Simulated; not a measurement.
## Band gap of BaZrO3 (Pm-3m) from density functionals to GW

What gap does each level of theory give for BaZrO3 (Pm-3m), and in what time?

Calculated with an electronic-structure code; density functionals, hybrids and G0W0, plane waves, PAW.

### Step 1. Starting point

It takes space group Pm-3m (No. 221, cubic). The conventional cell has a = 4.191 Å, b = 4.191 Å, c = 4.191 Å, α = 90.00°, β = 90.00°, γ = 90.00°. Ba has 12 O at 2.96 Å nearest. Nearest to Zr lie 6 O at 2.10 Å. Nearest to O lie 2 Zr at 2.10 Å and 4 Ba at 2.96 Å. Farther neighbours and most contacts between anions are not listed.

The cell and positions come from the Crystallography Open Database and are kept as given unless a step says otherwise. Spin-orbit coupling is left out unless a step names it. The default PAW set here is soft_2. Its files were made with PBE.

### Step 2. LDA on the 6×6×6 mesh

This step: DFT, LDA, plane waves, PAW.

input.yaml

```yaml
crystal:
  lattice:
    - [4.19134, 0.0, 0.0]
    - [0.0, 4.19134, 0.0]
    - [0.0, 0.0, 4.19134]
  atoms:
    - { symbol: Ba, position: [0.0, 0.0, 0.0] }
    - { symbol: Zr, position: [0.5, 0.5, 0.5] }
    - { symbol: O, position: [0.0, 0.5, 0.5] }
    - { symbol: O, position: [0.5, 0.0, 0.5] }
    - { symbol: O, position: [0.5, 0.5, 0.0] }
kpoints:
  mp_grid: { grid: [6, 6, 6] }
  band_path:
    path: [[0.0, 0.0, 0.0], [0.0, 0.5, 0.0], [0.5, 0.5, 0.0], [0.5, 0.5, 0.5]]
    npoints: 1
hamiltonian:
  xc: lda
scf:
  occupations: { method: fixed }
  n_extra_bands: 5
output:
  eigenvalues: true
  forces: true
  stress: true
  write_density: true
  write_potential: true
  elf: true
  volumetric_format: npy
```

The run is started by

```sh
$ dft run input.yaml --threads 3 --pin off --max-ram 64512MiB --backend cuda --events-out ev --progress --plain --runs-dir out --devices 1 --max-vram 24GiB  # rebuilt from the run's record
```

Numbers of over 12 decimals in the logs are rounded to 6 here.

The program printed:

```text
scf.n_extra_bands = 5 over 20 filled bands (N_el = 40.0): the run solves 25 bands
GPUs: using 1 of 1 available (devices: 1).
Engine: dft, x86_64-unknown-linux-gnu
Pseudopotentials: kind: paw
Pseudopotential: Ba, paw, valence charge 10, recommended cutoff 420 eV (normal), Ba.paw
Pseudopotential: Zr, paw, valence charge 12, recommended cutoff 420 eV (normal), Zr.paw
Pseudopotential: O, paw, valence charge 6, recommended cutoff 420 eV (normal), O.paw
Functional definition: SPW92
  exchange = slater_x
  correlation = pw_c
device memory: the entry about to start is reckoned to put 1.0 GiB on a device that reports 74.4 GiB free (of which the cap on the GPU budget leaves the run 24.0 GiB)
GPU FFT provider: cuFFT
GPU libraries: cuBLAS 13.8.2, cuFFT 12.4.0, cuSOLVER 12.3.4
Crystal: 5 atoms, lattice volume = 73.631 Å³
Basis set: ecut = 420 eV, 1419 PW (Γ)
Bands: 25, of which v1, the nominal top of the filled ones, is band 20 counted from 1 (19 counted from 0)
Symmetry: 48 space group operations
Space group: Pm-3m (ITA 221), of the structure as read, at distance tolerance 4.2e-5 Å
k-points: 20 of 216
Non-local potential: Ba, projectors of the file, l = 0: 3, l = 1: 2, l = 2: 2, l = 3: 2
Non-local potential: Zr, projectors of the file, l = 0: 3, l = 1: 2, l = 2: 2, l = 3: 2
Non-local potential: O, projectors of the file, l = 0: 2, l = 1: 2, l = 2: 1
PAW form: soft (Blöchl's): semilocal exchange-correlation on the pseudo side does not see the compensation charge
PAW frozen core: Ba, regenerated for the run's functional, and the local potential with it (the file was generated under x = pbe(κ = 0.804, μ = 0.219515), c = pbe(β = 0.066725))
PAW frozen core: Zr, regenerated for the run's functional, and the local potential with it (the file was generated under x = pbe(κ = 0.804, μ = 0.219515), c = pbe(β = 0.066725))
PAW frozen core: O, regenerated for the run's functional, and the local potential with it (the file was generated under x = pbe(κ = 0.804, μ = 0.219515), c = pbe(β = 0.066725))
PAW one-centre angular grid: Ba, 194 points (default); XC on 64 Gauss nodes
PAW one-centre angular grid: Zr, 590 points (default); XC on 64 Gauss nodes
PAW one-centre angular grid: O, 110 points (default); XC on 64 Gauss nodes
Initial density: superposition of atomic densities (neutral atoms: chi_scale 0, normalization atom), corrected by the library's trained network
Initial wavefunctions: pseudopotential atomic-orbital guess
GPU buffer pool allocated for 27000 grid points (all kernels)
GPU transforms: local potential and band sums: pruned to the plane-wave sphere, on 30×30×30
Functional: x = slater, c = lda
SCF iter   1: F=—  HF=-11532.398204 eV  |F-HF|=—  |Δ(HF+E_count)|=         —  Δρ=1.67e-2  dr2=1.93e-1  ethr=1.77e-3  ⟨swp⟩=4.2  Hψ=2186  notcnv=0  defer=43
preconditioner: auto → Resta (q_TF=auto, 2.464 Å⁻¹)  ε∞=3.8  [insulator: Δε(μ)=2.865 eV  Ē_g=15.903 eV  n_scr=18 (ndim 8)  ℏωp=26.7 eV  f_vac=0.000  ε∞_Penn≈3.8]
SCF iter   2: F=—  HF=-11532.357118 eV  |F-HF|=—  |Δ(HF+E_count)|=   4.11e-2  Δρ=6.36e-3  dr2=1.53e-2  ethr=4.81e-4  ⟨swp⟩=2.1  Hψ=942  notcnv=0  defer=51
SCF iter   3: F=—  HF=-11532.353223 eV  |F-HF|=—  |Δ(HF+E_count)|=   3.90e-3  Δρ=2.08e-3  dr2=1.64e-3  ethr=3.82e-5  ⟨swp⟩=2.3  Hψ=821  notcnv=0  defer=55
SCF iter   4: F=—  HF=-11532.352782 eV  |F-HF|=—  |Δ(HF+E_count)|=   4.41e-4  Δρ=1.99e-4  dr2=1.88e-5  ethr=4.09e-6  ⟨swp⟩=2.1  Hψ=814  notcnv=0  defer=54
SCF iter   5: F=—  HF=-11532.352759 eV  |F-HF|=—  |Δ(HF+E_count)|=   2.31e-5  Δρ=2.51e-5  dr2=4.48e-7  ethr=4.71e-8  ⟨swp⟩=1.7  Hψ=611  notcnv=0  defer=29
SCF iter   6: F=-11532.352759 eV  HF=-11532.352759 eV  |F-HF|=8.55e-9  |Δ(HF+E_count)|=   1.42e-7  Δρ=5.18e-6  dr2=2.02e-8  ethr=2.50e-10  ⟨swp⟩=15.1  Hψ=4993  notcnv=0
SCF 1 converged in 6 iterations: F = -11532.352759 eV  dr2 = 2.02e-8
[...]
concurrent solve slots: 2 of 3 are kept, ahead of what memory takes: no pass of the eigensolver takes more rounds on 2
device memory: the entry about to start is reckoned to put 0.7 GiB on a device that reports 73.0 GiB free (of which the cap on the GPU budget leaves the run 24.0 GiB)
NSCF: frozen V_eff on 4 k-points
SCF converged after 6 iterations
Free energy (F): -11532.352759 eV
Harris-Foulkes:  -11532.352759 eV  (|F-HF|=8.55e-9)
Internal energy: -11532.352759 eV  (E = F + TS)
E sigma→0 (E₀):  -11532.352759 eV
Fermi energy:    9.444419 eV
--- Per-component energies (eV) ---
  E_band       = -102.719176
  E_kinetic    = 1028.902968
  E_local      = -1945.017134  (includes V_loc(G=0)·N_el)
  E_nonlocal   = 288.883907
  E_hartree    = 682.981589
  E_xc         = -548.817389
  E_vxc        = -611.254497  (∫ρ·V_xc dr)
  E_paw        = -8346.460883  (= ΣΔE_a)
  E_vpaw       = -230.206328  (= ΣTr[D̂ρ^β])
  E_aug_tail   = 0.007491  (compensation charges beyond the density's cutoff)
  E_ewald      = -2693.776990
  E_core_change = 0.943681  (= ΣΔE_core)
  E_smearing   = -0.000000  (= −TS)
  E_closure    = -0.000000  (closes the sum)
  Σ components = -11532.352759   (vs F -11532.352759, Δ=0.00e0)
--- Forces (eV/Å), atoms counted from 1 ---
  atom   1  Ba    -0.00000000    -0.00000000     0.00000000
  atom   2  Zr    -0.00000000    -0.00000000    -0.00000000
  atom   3  O      0.00000000    -0.00000000     0.00000000
  atom   4  O     -0.00000000     0.00000000     0.00000000
  atom   5  O     -0.00000000    -0.00000000    -0.00000000
  max |Σ_I F_I| component: 9.09e-27 eV/Å
--- Stress (GPa, compression-positive) ---
       -5.174784      -0.000000       0.000000
        0.000000      -5.174784      -0.000000
        0.000000      -0.000000      -5.174784
  P = ⅓ Tr σ = -5.1748 GPa (-51.748 kbar)
--- Band table (eV; the first three rows and the last of 20) ---
  k-point 0: bands = [... 16 lower, 8.4284, 9.2519, 9.2519, 9.2519, 12.5747, 12.5747, 12.5747, 14.0678, ... 1 higher]
  k-point 1: bands = [... 16 lower, 8.2384, 8.5936, 9.1639, 9.1639, 12.6571, 13.1873, 13.1873, 14.4928, ... 1 higher]
  k-point 2: bands = [... 16 lower, 7.8812, 7.9083, 9.0558, 9.0558, 12.8414, 14.4134, 14.4134, 15.3785, ... 1 higher]
  k-point 19: bands = [... 16 lower, 6.9323, 9.4444, 9.4444, 9.4444, 15.4556, 15.4556, 15.4556, 16.4141, ... 1 higher]
```

Elapsed: 6.7 s, on 1 × NVIDIA H100 80GB HBM3 (shared by 3 runs) with 3 threads of AMD EPYC 7R13 (Zen 3), shared host; peak memory 0.96 GiB.

Reading the cycles: dr2 is the Hartree energy of the density residual (eV), the measure of convergence; HF is the Harris–Foulkes estimate of the energy, which meets the free energy F at convergence.

Numbers from this step:

- pressure: -5.175 GPa
- gap: 3.130 eV
- valence top at: R
- conduction bottom at: Γ
- least direct gap: 3.323 eV

Over mesh and listed points the gap is 3.130 eV, from k = (0.500, 0.500, 0.500) to k = Γ. The least direct gap found is 3.323 eV, at k = Γ. The pressure in this cell is -5 GPa; the cell is kept.

### Step 3. PBE on the 6×6×6 mesh

Levels along a band path and on the mesh show where this functional puts the band edges.

This step: DFT, PBE, plane waves, PAW.

input.yaml, the sections that differ from step 2:

```yaml
kpoints:
  mp_grid: { grid: [6, 6, 6] }
  band_path:
    path:
      - [[0.0, 0.0, 0.0], [0.0, 0.5, 0.0], [0.5, 0.5, 0.0], [0.0, 0.0, 0.0], [0.5, 0.5, 0.5], [0.0, 0.5, 0.0]]
      - [[0.5, 0.5, 0.5], [0.5, 0.5, 0.0]]
    npoints: 10
hamiltonian:
  xc: pbe
scf:
  occupations: { method: fermi_dirac, width: 0.02 }
  n_extra_bands: 5
# crystal, output: as in step 2
```

The program printed:

```text
[...]
GPUs: using 1 of 1 available (devices: 1).
[...]
GPU FFT provider: cuFFT
GPU libraries: cuBLAS 13.8.2, cuFFT 12.4.0, cuSOLVER 12.3.4
Crystal: 5 atoms, lattice volume = 73.631 Å³
Basis set: ecut = 420 eV, 1419 PW (Γ), exchange–correlation on 60×60×60 points (8 copies of the dense FFT grid, shifted against one another)
Bands: 25, of which v1, the nominal top of the filled ones, is band 20 counted from 1 (19 counted from 0)
Symmetry: 48 space group operations
[...]
k-points: 20 of 216
[...]
GPU buffer pool allocated for 27000 grid points (all kernels)
[...]
SCF iter   1: F=—  HF=-11844.670458 eV  |F-HF|=—  |Δ(HF+E_count)|=         —  Δρ=8.29e-4  dr2=2.16e-4  ethr=1.77e-3  ⟨swp⟩=8.1  Hψ=2762  notcnv=0
[...]
SCF iter   6: F=-11844.670693 eV  HF=-11844.670693 eV  |F-HF|=1.29e-8  |Δ(HF+E_count)|=   4.31e-9  Δρ=4.49e-6  dr2=1.71e-8  ethr=2.50e-10  ⟨swp⟩=12.3  Hψ=3865  notcnv=0
SCF 1 converged in 6 iterations: F = -11844.670693 eV  dr2 = 1.71e-8
[...]
NSCF: frozen V_eff on 62 k-points, pencils in batches of 32, up to order 112
SCF converged after 6 iterations
Free energy (F): -11844.670693 eV
[...]
Internal energy: -11844.670693 eV  (E = F + TS)
E sigma→0 (E₀):  -11844.670693 eV
Fermi energy:    11.459224 eV
[...]
--- Stress (GPa, compression-positive) ---
        4.049005       0.000000       0.000000
        0.000000       4.049005       0.000000
        0.000000       0.000000       4.049005
  P = ⅓ Tr σ = 4.0490 GPa (40.490 kbar)
--- Band table (eV; the first three rows and the last of 20) ---
  k-point 0: bands = [... 16 lower, 8.8319, 9.6342, 9.6342, 9.6342, 13.0704, 13.0704, 13.0704, 14.5806, ... 1 higher]
  k-point 1: bands = [... 16 lower, 8.6510, 8.9891, 9.5481, 9.5481, 13.1518, 13.6670, 13.6670, 14.9943, ... 1 higher]
  k-point 2: bands = [... 16 lower, 8.3048, 8.3345, 9.4411, 9.4411, 13.3338, 14.8665, 14.8665, 15.8603, ... 1 higher]
  k-point 19: bands = [... 16 lower, 7.3381, 9.8301, 9.8301, 9.8301, 15.9005, 15.9005, 15.9005, 16.8293, ... 1 higher]
```

The job ended after 6.6 s (1 × NVIDIA H100 80GB HBM3 (shared by 3 runs) with 3 threads; peak memory 0.99 GiB).

This step gave:

- pressure: 4.049 GPa
- filled bands: 20
- gap: 3.240 eV
- valence top at: R
- conduction bottom at: Γ
- least direct gap: 3.436 eV

Over mesh and path the gap is 3.240 eV, from k = (0.500, 0.500, 0.500) to k = Γ. The least direct gap found is 3.436 eV, at k = Γ. The pressure in this cell is 4 GPa; the cell is kept. PBE against LDA: 3.240 − 3.130 = +0.110 eV, with the same mesh, files and cutoff, and both edges at the same k points.

### Step 4. PBE+SOC on the 6×6×6 mesh

This run has two-component orbitals with spin-orbit coupling.

This step: DFT, PBE with spin-orbit coupling, plane waves, PAW.

input.yaml, the sections that differ from step 3:

```yaml
kpoints:
  mp_grid: { grid: [6, 6, 6] }
  band_path:
    path: [[0.0, 0.0, 0.0], [0.0, 0.5, 0.0], [0.5, 0.5, 0.0], [0.5, 0.5, 0.5]]
    npoints: 1
scf:
  occupations: { method: fixed }
  n_extra_bands: 10
magnetization:
  noncollinear: true
  spin_orbit: true
output:
  eigenvalues: true
  forces: true
  stress: true
# crystal, hamiltonian: as in step 3
```

The program printed:

```text
[...]
GPUs: using 1 of 1 available (devices: 1).
[...]
non-collinear run that drives no moment, with spin-orbit: no starting moment large enough to seed its density (crystal.atoms[].spin), no starting occupations that ask for one, no magnetisation constraint and no magnetic field, so the semilocal B_xc is pinned to zero
[...]
k-point 1: bands = [... 36 lower, 9.5065, 9.5065, 9.5907, 9.5907, 13.1498, 13.1498, 13.6399, 13.6399, ... 6 higher]
  k-point 2: bands = [... 36 lower, 9.3936, 9.3936, 9.4863, 9.4863, 13.3333, 13.3333, 14.8354, 14.8354, ... 6 higher]
  k-point 19: bands = [... 36 lower, 9.8347, 9.8347, 9.8347, 9.8347, 15.8859, 15.8859, 15.8859, 15.8859, ... 6 higher]
[key lines of the parts left out:]
SCF converged after 8 iterations
Magnetization: |M| = 0.0000 μB,  M = (+0.0000, +0.0000, +0.0000) μB
Free energy (F): -11850.289620 eV
Fermi energy:    9.834657 eV
P = ⅓ Tr σ = 4.0446 GPa (40.446 kbar)
```

Run time: 4 s. Hardware: 1 × NVIDIA H100 80GB HBM3 (shared by 3 runs) with 3 threads; peak memory 1 GiB.

This step gave:

| Item | Value |
| --- | --- |
| pressure | 4.045 GPa |
| gap | 3.210 eV |
| valence top at | R |
| conduction bottom at | Γ |
| least direct gap | 3.369 eV |

Over mesh and listed points the gap is 3.210 eV, from k = (0.500, 0.500, 0.500) to k = Γ. The least direct gap found is 3.369 eV, at k = Γ. The pressure in this cell is 4 GPa; the cell is kept. PBE+SOC against PBE: 3.210 − 3.240 = −0.030 eV, with the same mesh, set of files (read in its fully relativistic form for the spin-orbit run) and cutoff, and both edges at the same k points. The spin-orbit run sees mesh and listed points alone, so its gap is an upper bound: the coupling can move an edge off these points, and the change over the zone, its sign included where it is small, is not known.

### Step 5. r2SCAN on the 6×6×6 mesh

r2SCAN is a meta-GGA: it depends on the kinetic-energy density as well as on the density and its gradient.

This step: DFT, r2SCAN, plane waves, PAW.

Edit input.yaml of step 4 so:

```diff
@@ -17,9 +17,6 @@
 hamiltonian:
-  xc: pbe
+  xc: r2scan
 scf:
   occupations: { method: fixed }
-  n_extra_bands: 10
-magnetization:
-  noncollinear: true
-  spin_orbit: true
+  n_extra_bands: 5
 output:
@@ -28 +25,5 @@
   stress: true
+  write_density: true
+  write_potential: true
+  elf: true
+  volumetric_format: npy
```

The program printed:

```text
[...]
GPUs: using 1 of 1 available (devices: 1).
[...]
GPU FFT provider: cuFFT
GPU libraries: cuBLAS 13.8.2, cuFFT 12.4.0, cuSOLVER 12.3.4
Crystal: 5 atoms, lattice volume = 73.631 Å³
Basis set: ecut = 500 eV, 1863 PW (Γ), exchange–correlation on 128×128×128 points (64 copies of the dense FFT grid, shifted against one another)
[...]
k-point 0: bands = [... 16 lower, 8.4956, 9.3063, 9.3063, 9.3063, 13.2799, 13.2799, 13.2799, 14.7768, ... 1 higher]
  k-point 1: bands = [... 16 lower, 8.3225, 8.6737, 9.2197, 9.2197, 13.3614, 13.8687, 13.8687, 15.1932, ... 1 higher]
  k-point 2: bands = [... 16 lower, 8.0088, 8.0151, 9.1074, 9.1074, 13.5432, 15.0736, 15.0736, 16.0712, ... 1 higher]
  k-point 19: bands = [... 16 lower, 7.0104, 9.5221, 9.5221, 9.5221, 16.2235, 16.2235, 16.2235, 17.0728, ... 1 higher]
[key lines of the parts left out:]
SCF converged after 7 iterations
Free energy (F): -11875.420074 eV
Fermi energy:    9.522109 eV
P = ⅓ Tr σ = 1.6335 GPa (16.335 kbar)
```

The job ended after 3.9 s (1 × NVIDIA H100 80GB HBM3 (shared by 3 runs) with 3 threads; peak memory 1 GiB; 4.2 s of CPU time).

Numbers from this step:

* pressure: 1.634 GPa
* gap: 3.758 eV
* valence top at: R
* conduction bottom at: Γ
* least direct gap: 3.974 eV

Over mesh and listed points the gap is 3.758 eV, from k = (0.500, 0.500, 0.500) to k = Γ. The least direct gap found is 3.974 eV, at k = Γ. r2SCAN against PBE: 3.758 − 3.240 = +0.518 eV. The runs also differ in plane-wave cutoff (420 eV and 500 eV), so how much of this comes from the functional alone is not known.

### Step 6. HSE06 on the 4×4×4 mesh

HSE06 mixes in a quarter of exact exchange at short range.

This step: DFT, HSE06, plane waves, PAW.

Edit input.yaml of step 5 so:

```diff
@@ -12,3 +12,3 @@
 kpoints:
-  mp_grid: { grid: [6, 6, 6] }
+  mp_grid: { grid: [4, 4, 4] }
   band_path:
@@ -17,3 +17,3 @@
 hamiltonian:
-  xc: r2scan
+  xc: hse06
 scf:
@@ -23,4 +23,2 @@
   eigenvalues: true
-  forces: true
-  stress: true
   write_density: true
```

The program printed:

```text
[...]
GPUs: using 1 of 1 available (devices: 1).
[...]
davidson cushion auto → on  (no smearing: the cushion is to keep the highest requested band from converging to the state above it; pin scf.eigensolver.cushion to override)
[...]
GPU FFT provider: cuFFT
GPU libraries: cuBLAS 13.8.2, cuFFT 12.4.0, cuSOLVER 12.3.4
Crystal: 5 atoms, lattice volume = 73.631 Å³
Basis set: ecut = 420 eV, 1419 PW (Γ)
[...]
Fermi energy:    8.803301 eV
[...]
--- Band table (eV; the first three rows and the last of 10) ---
  k-point 0: bands = [... 16 lower, 7.7203, 8.5341, 8.5341, 8.5341, 13.5159, 13.5159, 13.5159, 15.0244, ... 1 higher]
  k-point 1: bands = [... 16 lower, 7.3806, 7.4640, 8.3638, 8.3638, 13.7059, 14.7691, 14.7691, 15.9055, ... 1 higher]
  k-point 2: bands = [... 16 lower, 6.9908, 7.0828, 8.2585, 8.2585, 13.9323, 16.2140, 16.2140, 16.9011, ... 1 higher]
  k-point 9: bands = [... 16 lower, 6.1563, 8.8033, 8.8033, 8.8033, 16.4120, 16.4120, 16.4120, 17.6540, ... 1 higher]
[key lines of the parts left out:]
Free energy (F): -11851.475844 eV
```

The job ended after 14 s (1 × NVIDIA H100 80GB HBM3 (shared by 3 runs) with 3 threads; peak memory 1.2 GiB; 14 s of CPU time).

Numbers from this step:

```
gap                     : 4.713 eV
valence top at          : R
conduction bottom at    : Γ
least direct gap        : 4.982 eV
exact-exchange fraction : 0.25
```

Over mesh and listed points the gap is 4.713 eV, from k = (0.500, 0.500, 0.500) to k = Γ. The least direct gap found is 4.982 eV, at k = Γ. HSE06 against PBE: 4.713 − 3.240 = +1.473 eV. The runs also differ in mesh (6×6×6 and 4×4×4), so how much of this comes from the functional alone is not known.

### Step 7. PBE0 on the 4×4×4 mesh

PBE0 mixes in a quarter of exact exchange at all distances.

This step: DFT, PBE0, plane waves, PAW.

Edit input.yaml of step 6 so:

```diff
@@ -17,3 +17,3 @@
 hamiltonian:
-  xc: hse06
+  xc: pbe0
 scf:
@@ -23,5 +23 @@
   eigenvalues: true
-  write_density: true
-  write_potential: true
-  elf: true
-  volumetric_format: npy
```

The program printed:

```text
[...]
GPUs: using 1 of 1 available (devices: 1).
[...]
GPU FFT provider: cuFFT
GPU libraries: cuBLAS 13.8.2, cuFFT 12.4.0, cuSOLVER 12.3.4
Crystal: 5 atoms, lattice volume = 73.631 Å³
Basis set: ecut = 420 eV, 1419 PW (Γ)
Bands: 25, of which v1, the nominal top of the filled ones, is band 20 counted from 1 (19 counted from 0)
Symmetry: 48 space group operations
[...]
k-points: 10 of 64
[...]
Fermi energy:    8.412296 eV
[...]
--- Band table (eV; the first three rows and the last of 10) ---
  k-point 0: bands = [... 16 lower, 7.3349, 8.1500, 8.1500, 8.1500, 13.8787, 13.8787, 13.8787, 15.3742, ... 1 higher]
  k-point 1: bands = [... 16 lower, 6.9825, 7.0633, 7.9773, 7.9773, 14.0706, 15.1468, 15.1468, 16.2669, ... 1 higher]
  k-point 2: bands = [... 16 lower, 6.5871, 6.6735, 7.8707, 7.8707, 14.2992, 16.6069, 16.6069, 17.2745, ... 1 higher]
  k-point 9: bands = [... 16 lower, 5.7536, 8.4123, 8.4123, 8.4123, 16.7739, 16.7739, 16.7739, 18.0543, ... 1 higher]
[key lines of the parts left out:]
Free energy (F): -11850.448774 eV
```

Wall time 17 s (1 × NVIDIA H100 80GB HBM3 (shared by 3 runs) with 3 threads); peak memory 1.3 GiB; 23 s of CPU time.

This step gave:

```yaml
gap: 5.466 eV
valence_top_at: R
conduction_bottom_at: Γ
least_direct_gap: 5.729 eV
exact_exchange_fraction: 0.25
```

Over mesh and listed points the gap is 5.466 eV, from k = (0.500, 0.500, 0.500) to k = Γ. The least direct gap found is 5.729 eV, at k = Γ. PBE0 against HSE06: 5.466 − 4.713 = +0.753 eV, with the same mesh, files and cutoff, and both edges at the same k points.

[end of part 1 of 2]

[Paths, hosts, dates, memory and timing lines, banners, echoed tables and standing remarks are left out of the program output.]

[Logs are printed without paths, hosts, clocks, repeated set-up lines and the standing remarks that a program may print on its own settings, such as how far it seeks lower states.]

[Runs of the session that timed out or met a known fault of the program may be left out.]

[Cells called generated may have been cut or substituted from an entry of the Crystallography Open Database or the Materials Project.]

[Hosts, paths, dates, database ids (printed as entryN), source tags and the programs' standing remarks are cut or masked in the printed files.]

[Where an RPA ε∞ is given, it is that of the G0W0 mesh and is not shown converged in it. Names of k-points follow the symmetry that the program found, which can be lower than the space group named. Band edges on a path are those of the sampled points; other points can move an edge, and change direct to indirect where valleys lie close.]

[Hybrid gaps are those of their k-mesh and are not shown converged in it.]
